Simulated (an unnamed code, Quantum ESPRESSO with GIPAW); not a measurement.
# ZnCl2: relaxing the structure ahead of an NMR calculation

Aim: relax the atoms of ZnCl2 and see how far that moves its NMR shieldings.

Method: DFT, LDA, plane-wave PAW (pslibrary 1.0.0 recipes), relaxation, in Quantum ESPRESSO with GIPAW 8.0dev (patched build).

Most raw output is cut from this account.

The database entry behind the starting cell has ideal inner coordinates that were not refined, so it need not match the best structure at ambient conditions.

## Step 1: Set-up

The structure is trigonal, space group R-3m (No. 166). The conventional cell has a = 3.774 Å, b = 3.774 Å, c = 17.765 Å, α = 90.00°, β = 90.00°, γ = 120.00°. Zn has 6 Cl at 2.63 Å nearest. Nearest to Cl lie 3 Zn at 2.63 Å. Farther neighbours and most contacts between anions are not listed.

## Step 2: A first single point

A self-consistent run at fixed geometry supplies the density and the potential.

File input.yaml:

```yaml
crystal:
  lattice:
    - [1.887, 1.089459958, 5.9216666667]
    - [-1.887, 1.089459958, 5.9216666667]
    - [0.0, -2.1789199159, 5.9216666667]
  atoms:
    - { symbol: Zn, position: [0.0, 0.0, 0.0] }
    - { symbol: Cl, position: [0.75, 0.75, 0.75] }
    - { symbol: Cl, position: [0.25, 0.25, 0.25] }
kpoints:
  mp_grid: { grid: [6, 6, 6] }
scf:
  occupations: { method: fermi_dirac, width: 0.02 }
hamiltonian:
  xc: lda
output:
  forces: true
  stress: true
  efg: { quadrupole_moments_barn: { Zn: 0.122, Cl: -0.08112 } }
```

The run is started by

```bash
$ dft run input.yaml --threads 2 --pin off --max-ram 4096MiB --backend cpu --events-out ev --progress --plain --runs-dir out
```

Run time: 2.8 s. Hardware: 2 threads of Arm Neoverse N1, shared host; peak memory 0.36 GiB; 4.9 s of CPU time.

| Item | Value |
| --- | --- |
| free energy | -5337.0011 eV |
| Fermi energy | 2.945 eV |
| gap by band count | 2.845 eV |
| electrons | 26 |
| symmetry operations | 12 |
| pressure | -10.07 GPa |

The largest force, 1.38 eV/Å, shows that the atoms would still move at this level, mesh and basis. At -10.1 GPa the cell is away from the equilibrium volume of this level: left free, it would shrink.

## Step 3: Relaxing the atoms

The free atoms are relaxed at fixed cell.

File relax.in:

```
&control
  calculation = 'relax'
  prefix = 'x'
  outdir = './tmp/'
  pseudo_dir = './'
  nstep = 50
  forc_conv_thr = 6.0d-04
  etot_conv_thr = 1.0d-05
/
&system
  ibrav = 0
  nat = 3
  ntyp = 2
  ecutwfc = 50
  ecutrho = 330
  nbnd = 13
/
&electrons
  conv_thr = 1.0d-08
  mixing_beta = 0.7
  electron_maxstep = 100
/
&ions
/
ATOMIC_SPECIES
  Zn 65.380 Zn.lda-dn-kjpaw_psl.1.0.0-gipaw.UPF
  Cl 35.450 Cl.lda-n-kjpaw_psl.1.0.0-gipaw.UPF
CELL_PARAMETERS angstrom
  1.88700000 1.08945996 5.92166667
  -1.88700000 1.08945996 5.92166667
  0.00000000 -2.17891992 5.92166667
ATOMIC_POSITIONS crystal
  Zn 0.00000000 0.00000000 0.00000000
  Cl 0.75000000 0.75000000 0.75000000
  Cl 0.25000000 0.25000000 0.25000000
K_POINTS automatic
  5 5 5 0 0 0
```

The run is started by

```bash
$ mpirun -np 2 pw.x -nk 2 -in relax.in > relax.out
```

Step by step:

```csv
step,energy less that of the first step (eV),largest force (eV/Å)
1,0.0000,1.3781
2,-0.0745,1.2487
3,-0.1479,1.0997
4,-0.2397,0.8589
5,-0.3330,0.4619
6,-0.3664,0.0618
7,-0.3670,0.0032
8,-0.3670,0.0003
```

The atoms that moved most (Å):

```csv
atom,dx,dy,dz,length
Cl2,0.000,0.000,-0.249,0.249
Cl3,0.000,0.000,0.249,0.249
```

The relaxed structure:

```
CELL_PARAMETERS angstrom
1.88700 1.08946 5.92167
-1.88700 1.08946 5.92167
0.00000 -2.17892 5.92167
ATOMIC_POSITIONS crystal
Zn 0.00000 0.00000 0.00000
Cl 0.73598 0.73598 0.73598
Cl 0.26402 0.26402 0.26402
```

The relaxation ends 122 meV an atom lower, with a largest force of 2.9e-4 eV/Å.

## Step 4: Shieldings on the relaxed structure

The current that a uniform magnetic field induces gives the shielding at each nucleus.

pw.x and gipaw.x (a patched development version of Quantum ESPRESSO), LDA, 55 Ry, mesh 6×6×6.

File nmr.in:

```
&inputgipaw
  job = 'nmr'
  prefix = 'x'
  tmp_dir = './tmp/'
  restart_mode = 'from_scratch'
  verbosity = 'low'
  q_gipaw = 0.01
  spline_ps = .true.
  conv_threshold = 1.0d-14
  use_nmr_macroscopic_shape = .true.
  pawproj(1) = .true.
  pawproj(2) = .true.
/
```

The run is started by

```bash
$ mpirun -np 2 gipaw.x -nk 2 -in nmr.in > nmr.out
```

Before and after, with the shape term (8.6 ppm in this log) taken off:

```csv
site,atom no.,mean bond before (Å),after (Å),σ_iso before (ppm),after (ppm)
Zn,1,2.634,2.503,1767.6,1606.4
Cl,2,2.634,2.503,405.7,468.5
```

## Step 5: Results

| Item | Value |
| --- | --- |
| σ_iso of Zn | 1606 ppm |
| σ_iso of Cl | 468.5 ppm |

In words: The largest change of shielding is -161.3 ppm, on Zn. The largest move of an atom is 0.249 Å in the cell's frame. This build of gipaw.x prints that it is not audited and that its numbers are no references by themselves. The session's other runs are not shown; 0 of its 10 runs failed.

[Logs are printed without paths, hosts, clocks, repeated set-up lines and the standing remarks that a program may print on its own settings, such as how far it seeks lower states.]

[Hosts, paths, dates, database ids (printed as entryN), source tags and the programs' standing remarks are cut or masked in the printed files.]
